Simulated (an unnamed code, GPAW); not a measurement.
**Energy-loss spectra of AsN (model structure) at finite momentum**

What would EELS show for AsN (model structure) at finite q? The cell was made here by substitution or stacking, whether or not such a phase is known. The cell is first relaxed with the unnamed code.

Main program and level: GPAW 26.7.0; DFT, RPBE, plane-wave PAW (GPAW data sets), scalar-relativistic, RPA, finite momentum transfer.

### Step 1. Starting point

The cell holds 2 atoms: 1 As and 1 N. Its edges and angles: a = 3.157 Å, b = 3.157 Å, c = 25.879 Å, α = 90.0°, β = 90.0°, γ = 60.0°. All P replaced by N in a single layer of AsP. Vacuum lies along c. The height across the vacuum is the one that the program set for its solve, not the one typed.

Coordinates:

```
As N
1.0
     3.15693    0.00000    0.00000
     1.57847    2.73399    0.00000
     0.00000    0.00000   25.87928
As N
1 1
Direct
  0.66667 0.66667 0.35266
  0.00000 0.00000 0.31249
```

### Step 2. Relaxation

The structure was built or cut out here, so it is relaxed before any spectrum is computed.

This step: DFT, RPBE, plane-wave PAW, default files, scalar-relativistic, relaxation (unnamed code).

input.yaml

```yaml
crystal:
  lattice:
    - [3.1569344921, -2.9e-09, 0.0]
    - [1.5784672485, 2.7339854668, 0.0]
    - [0.0, 0.0, 17.21363121]
  atoms:
    - { symbol: As, position: [0.6666666667, 0.6666666667, 0.53019821] }
    - { symbol: "N", position: [0.0, 0.0, 0.46980179] }
  periodic: [true, true, false]
kpoints:
  mp_grid: { grid: [8, 8, 1] }
scf:
  occupations: { method: fermi_dirac, width: 0.05 }
hamiltonian:
  xc: rpbe
output:
  forces: true
  stress: true
  write_density: true
  write_potential: true
  elf: true
  volumetric_format: npy
relax:
  f_tol: 0.02
  max_steps: 50
  cell: {}
```

Run with:

```bash
> dft run input.yaml --threads 1 --pin off --max-ram 4096MiB --backend cpu --events-out ev --progress --plain --runs-dir out
```

Numbers of over 12 decimals in the logs are rounded to 6 here.

What it wrote:

```text
[...]
F+E_penalty+E_count = -5246.32949786 eV   max|allowed force component| = 1.448e-3 eV/Å   (the final SCF, on the basis selected at the relaxed cell)
  cell:  # Å, volume = 200.2070 Å³
    - [2.988809, -2.711956031683429e-9, 0]
    - [1.494405, 2.588385, 0]
    - [0, 0, 25.879283]
  atoms:
    - { symbol: As, position: [0.666667, 0.666667, 0.351054] }
    - { symbol: N, position: [1.7243445236561624e-17, 2.8170458543833037e-19, 0.314097] }
[key lines of the parts left out:]
SCF converged after 6 iterations
Free energy (F): -5246.329498 eV
Fermi energy:    -5.486844 eV
P = ½ c Tr σ = -0.0055 N/m
```

Wall time 27 s (1 thread of Arm Neoverse V1, shared host); peak memory 0.39 GiB.

With the open boundary the program solves in a cell lengthened to 25.9 Å along the normal; volumes below are of that cell.

The steps of the relaxation:

| step | energy less that of the first step (eV) | largest force component (eV/Å) | volume (Å³) |
| --- | --- | --- | --- |
| 1 | 0.0000 | 1.5592 | 223.36 |
| 2 | -0.1979 | 0.5666 | 212.67 |
| 3 | -0.2499 | 0.1532 | 194.86 |
| 4 | -0.2607 | 0.0104 | 201.32 |
| 5 | -0.2612 | 0.0007 | 200.51 |
| 6* | -0.2582 | 0.0004 | 200.51 |
| 7 | -0.2583 | 0.0014 | 200.21 |
| 8* | -0.2583 | 0.0014 | 200.21 |

Relaxation steps marked * repeat the geometry before them on a plane-wave basis chosen anew for their cell, so energy and pressure can jump there.

The run keeps the 6 symmetry operations that it works with, so distortions that break them were not tested.

| cell as run | before | after | change |
| --- | --- | --- | --- |
| a (Å) | 3.157 | 2.989 | -5.3 % |
| b (Å) | 3.157 | 2.989 | -5.3 % |

The atoms that moved most (Å, along periodic axes as changes of fractional coordinates times the final cell, across vacuum about the mean position):

| atom | dx | dy | dz | length |
| --- | --- | --- | --- | --- |
| As1 | 0.000 | 0.000 | -0.042 | 0.042 |
| N2 | 0.000 | 0.000 | 0.042 | 0.042 |

Final coordinates:

```
As N
1.0
     2.98881    0.00000    0.00000
     1.49440    2.58838    0.00000
     0.00000    0.00000   25.87928
As N
1 1
Cartesian
  2.9888 1.7256 9.0850
  0.0000 0.0000 8.1286
```

The relaxation ends with a largest force component of 0.0014 eV/Å.

### Step 3. Ground state

First the ground state: is it a metal or has it a gap?

This step: DFT, RPBE, plane-wave PAW (GPAW data sets), scalar-relativistic, ground state (GPAW 26.7.0).

The cell differs from the one that the last finished run ended in (c 25.879 → 17.214 Å).

gs.py

```python
from ase import Atoms
from ase.dft.bandgap import bandgap
from gpaw import GPAW, PW, FermiDirac

atoms = Atoms(['As', 'N'],
              cell=[[2.988809006909, -0.000000002707, 0.000000000000],
                    [1.494404505798, 2.588384525689, 0.000000000000],
                    [0.000000000000, 0.000000000000, 17.213631210000]],
              scaled_positions=[[0.666666666667, 0.666666666667, 0.527780197000],
                                [0.000000000000, 0.000000000000, 0.472219803000]],
              pbc=[True, True, False])
atoms.calc = GPAW(mode=PW(500), xc='RPBE', kpts={'size': (9, 9, 1), 'gamma': True},
                  occupations=FermiDirac(0.05), maxiter=150, txt='gs.txt')
print('energy (eV)', atoms.get_potential_energy())
print('Fermi level (eV)', atoms.calc.get_fermi_level())
print('valence electrons', atoms.calc.get_number_of_electrons())
print('gap (eV)', bandgap(atoms.calc, output=None)[0])
print('direct gap (eV)', bandgap(atoms.calc, direct=True, output=None)[0])
atoms.calc.write('gs.gpw')
```

Run with:

```bash
> OMP_NUM_THREADS=1 python gs.py
```

What it wrote:

```text
__  _  _
 | _ |_)|_||  |
 |__||  | ||/\| - 26.7.0

Versions:
  Python: 3.12.14
  ASE:    3.29.0
  Numpy:  2.5.5
  Scipy:  1.18.1
  Libxc:  7.0.0

Input parameters:
  mode=PW(ecut=500.0),
  kpts=MonkhorstPack(size=(9, 9, 1), gamma=True),
  maxiter=150,
  occupations=Occupations(name='fermi-dirac', width=0.05, fixmagmom=False),
  xc=XC(name='RPBE')

Diagonalizing LCAO Hamiltonian
Converting LCAO to pw mode

[...]
|          6 |         2.493 |     0.000 |
|          7 |         2.493 |     0.000 |

Gap: 2.016 eV
Transition (v -> c):
  (s=0, k=3, n=4, [0.22, 0.22, 0.00]) -> (s=0, k=11, n=5, [0.44, 0.44, 0.00])
Direct/indirect transitions are different
Direct gap: 2.576 eV
Transition at: (s=0, k=6, n=4, [0.33, 0.33, 0.00])
vacuum-level: 2.674  # V

--- standard output ---
energy (eV) -10.580728
Fermi level (eV) -2.767325
valence electrons 10.0
gap (eV) 2.015523
direct gap (eV) 2.575674
[key lines of the parts left out:]
Converged in 10 steps
Free energy:     -10.580728
dipole moment: (-8.825219, -5.095243, 0.092552)  # |e|*Ang
```

Numbers from this step:

| Item | Value |
| --- | --- |
| energy | -10.58 eV |
| Fermi energy | -2.767 eV |
| gap on the k-mesh | 2.016 eV |
| direct gap on the mesh | 2.576 eV |
| electrons | 10 |

There is a gap, 2.02 eV on this mesh (points off the mesh can give less).

### Step 4. Bands for the response

The response needs many more empty bands than the density does.

This step: DFT, RPBE, plane-wave PAW (GPAW data sets), scalar-relativistic, bands at fixed density (GPAW 26.7.0).

nscf.py

```python
from ase.dft.bandgap import bandgap
from gpaw import GPAW, FermiDirac

calc = GPAW('gs.gpw').fixed_density(kpts={'size': (24, 24, 1), 'gamma': True}, nbands=36, convergence={'bands': 30},
                                    occupations=FermiDirac(0.001), txt='nscf.txt')
print('gap (eV)', bandgap(calc, output=None)[0])
print('direct gap (eV)', bandgap(calc, direct=True, output=None)[0])
print('top band over the Fermi level (eV)', min(calc.get_eigenvalues(kpt=k)[29] for k in range(len(calc.get_ibz_k_points()))) - calc.get_fermi_level())
calc.write('full.gpw', mode='all')
```

Run with:

```bash
> OMP_NUM_THREADS=1 python nscf.py
```

What it wrote:

```text
Diagonalizing LCAO Hamiltonian
Converting LCAO to pw mode
convergence criteria:
- Maximum integral of absolute [eigenst]ate change: 4e-08 eV^2 / valence electron
maximum number of iterations: 150

SCF iterations
|iter     |      energy | eigst |  dens |
|iter:   1||             | +3.56 |       |
|iter:   2||             | +2.16 |       |
|iter:   3||             | +0.50 |       |
[...]
|iter:  14||             | -6.69 |       |
|iter:  15||             | -7.10 |       |
|iter:  16||             | -7.55c|       |
SCF steps: 16
  __  _  _
 | _ |_)|_||  |
 |__||  | ||/\| - 26.7.0

Versions:
  Python: 3.12.14
  ASE:    3.29.0
  Numpy:  2.5.5
  Scipy:  1.18.1
  Libxc:  7.0.0

Input parameters:
  mode=PW(ecut=500.0),
  convergence={'bands': 30},
  gpts=array([16, 16, 90]),
  kpts=MonkhorstPack(size=(24, 24, 1), gamma=True),
  maxiter=150,
  nbands=36,
  occupations=Occupations(name='fermi-dirac', width=0.001, fixmagmom=False),
  parallel={},
  xc=XC(name='RPBE')

--- standard output ---
gap (eV) 1.967629
direct gap (eV) 2.575674
top band over the Fermi level (eV) 17.956464
```

Read-outs, printed or worked out from the files:

```
gap on the k-mesh : 1.968 eV
```

### Step 5. Loss at finite momentum

At finite momentum transfer the loss function −Im 1/ε shows plasmons and single-particle transitions.

This step: DFT, RPBE, plane-wave PAW (GPAW data sets), scalar-relativistic, RPA, finite momentum transfer (GPAW 26.7.0).

eels.py

```python
import numpy as np
from gpaw.response.df import DielectricFunction

df = DielectricFunction('full.gpw', frequencies={'type': 'nonlinear', 'domega0': 0.03, 'omega2': 8},
                        ecut=30,
                        eta=0.1,
                        nbands=30,
                        truncation='2D',
                        txt='df.txt')
for i, q_c in enumerate([[0.0833333333, 0.0833333333, 0.0000000000], [0.1666666667, 0.1666666667, 0.0000000000], [0.3333333333, 0.3333333333, 0.0000000000], [0.5000000000, 0.5000000000, 0.0000000000], [0.7500000000, 0.7500000000, 0.0000000000], [1.0000000000, 1.0000000000, 0.0000000000]]):
    df.get_eels_spectrum(xc='RPA', q_c=np.array(q_c), filename=f'eels_{i}.csv')
```

Run with:

```bash
> OMP_NUM_THREADS=1 python eels.py
```

What it wrote:

```text
Using integrator: PointIntegrator
NonLinearFrequencyDescriptor(from 0.000 to 44.519 eV, 450 points)
Nonperiodic BCs:  [False False  True]
Using integrator: PointIntegrator
NonLinearFrequencyDescriptor(from 0.000 to 44.519 eV, 450 points)
Nonperiodic BCs:  [False False  True]

Calculating chi0 body with:
    Ground state adapter containing:
    Number of spins: 1
    Number of kpoints: 576
    Number of irreducible kpoints: 61
    Number of completely occupied states: 5
    Number of partially occupied states: 5

    Linear response parametrization:
    q_c: [0.0833333333, 0.0833333333, 0.0]
    Number of frequency points: 450
    Planewave cutoff: 30.0
    Number of bands: 30
    Number of planewaves: 61
    Broadening (eta): 0.1

Integrating chi0 body.

Symmetries of q_c:
    Direct symmetries (Uq -> q): 2
    Indirect symmetries (TUq -> q): 0
In total 2 allowed symmetries.

300 groups of equivalent kpoints. 47.916667% reduction.

Integral kind: spectral function
```

Numbers from this step:

- centre of weight of the strongest loss peak in the window: 11.56 eV

The loss function −Im 1/ε(q,E) has structure finer than the step of the table below, so its rows give means over 1 eV, whole bins alone (the curve runs from 0 to 17.9 eV). Peaks (eV: height): q = 0.20 Å⁻¹ 8.7: 0.620, 11.3: 1.11, 12.0: 1.16, 15.6: 0.700; q = 0.40 Å⁻¹ 13.3: 0.588, 16.1: 0.608; q = 0.81 Å⁻¹ 3.9: 0.0529, 8.1: 0.104, 12.8: 0.246, 16.7: 0.254; q = 1.21 Å⁻¹ 11.5: 0.123, 12.8: 0.142, 14.1: 0.163, 17.1: 0.159; q = 1.82 Å⁻¹ 11.5: 0.0696, 14.2: 0.104, 15.9: 0.109, 17.7: 0.0963.

The momentum lies along (0.87, 0.50, 0.00); shown as far as the bands summed reach, 18 eV; for a sheet the height is as the program scales it. Table of loss function −Im 1/ε(q,E) by energy loss; means over each step:

| energy loss (eV) | q = 0.20 Å⁻¹ | q = 0.40 Å⁻¹ | q = 0.81 Å⁻¹ | q = 1.21 Å⁻¹ | q = 1.82 Å⁻¹ |
| --- | --- | --- | --- | --- | --- |
| 1 | 0.00186 | 0.00112 | 6.6e-4 | 4.2e-4 | 2.6e-4 |
| 2 | 0.0148 | 0.0124 | 0.00634 | 0.00365 | 0.00295 |
| 3 | 0.0674 | 0.0445 | 0.0322 | 0.0204 | 0.0116 |
| 4 | 0.125 | 0.0634 | 0.0413 | 0.0273 | 0.0109 |
| 5 | 0.0721 | 0.0304 | 0.0172 | 0.0118 | 0.00667 |
| 6 | 0.172 | 0.0840 | 0.0530 | 0.0462 | 0.0247 |
| 7 | 0.290 | 0.107 | 0.0596 | 0.0573 | 0.0408 |
| 8 | 0.449 | 0.175 | 0.0915 | 0.0718 | 0.0414 |
| 9 | 0.563 | 0.206 | 0.0810 | 0.0444 | 0.0278 |
| 10 | 0.803 | 0.280 | 0.120 | 0.0679 | 0.0417 |
| 11 | 1.00 | 0.385 | 0.166 | 0.110 | 0.0599 |
| 12 | 0.990 | 0.492 | 0.211 | 0.113 | 0.0575 |
| 13 | 0.859 | 0.549 | 0.229 | 0.127 | 0.0600 |
| 14 | 0.599 | 0.504 | 0.217 | 0.147 | 0.0816 |
| 15 | 0.558 | 0.441 | 0.193 | 0.121 | 0.0765 |
| 16 | 0.628 | 0.556 | 0.209 | 0.123 | 0.0934 |
| 17 | 0.454 | 0.473 | 0.241 | 0.144 | 0.0845 |

### Step 6. Summary of results

```yaml
centre_of_weight_of_the_strongest_loss_peak_in_the_window: 11.6 eV
```

What this shows: At q = 0.20 Å⁻¹ the loss function has distinct maxima near 11.2 eV, 12.0 eV, 12.8 eV and 15.7 eV. Heights and fine structure depend on the k-mesh and the broadening typed. The window ends at 18 eV, and stronger loss can lie above it. Excitons are missing, and the RPBE gap shifts the onset of loss.

[Machine, clock and banner lines and Python warnings are left out of the logs.]

[Logs are printed without paths, hosts, clocks, repeated set-up lines and the standing remarks that a program may print on its own settings, such as how far it seeks lower states.]

[Hosts, paths, dates, database ids (printed as entryN), source tags and the programs' standing remarks are cut or masked in the printed files.]
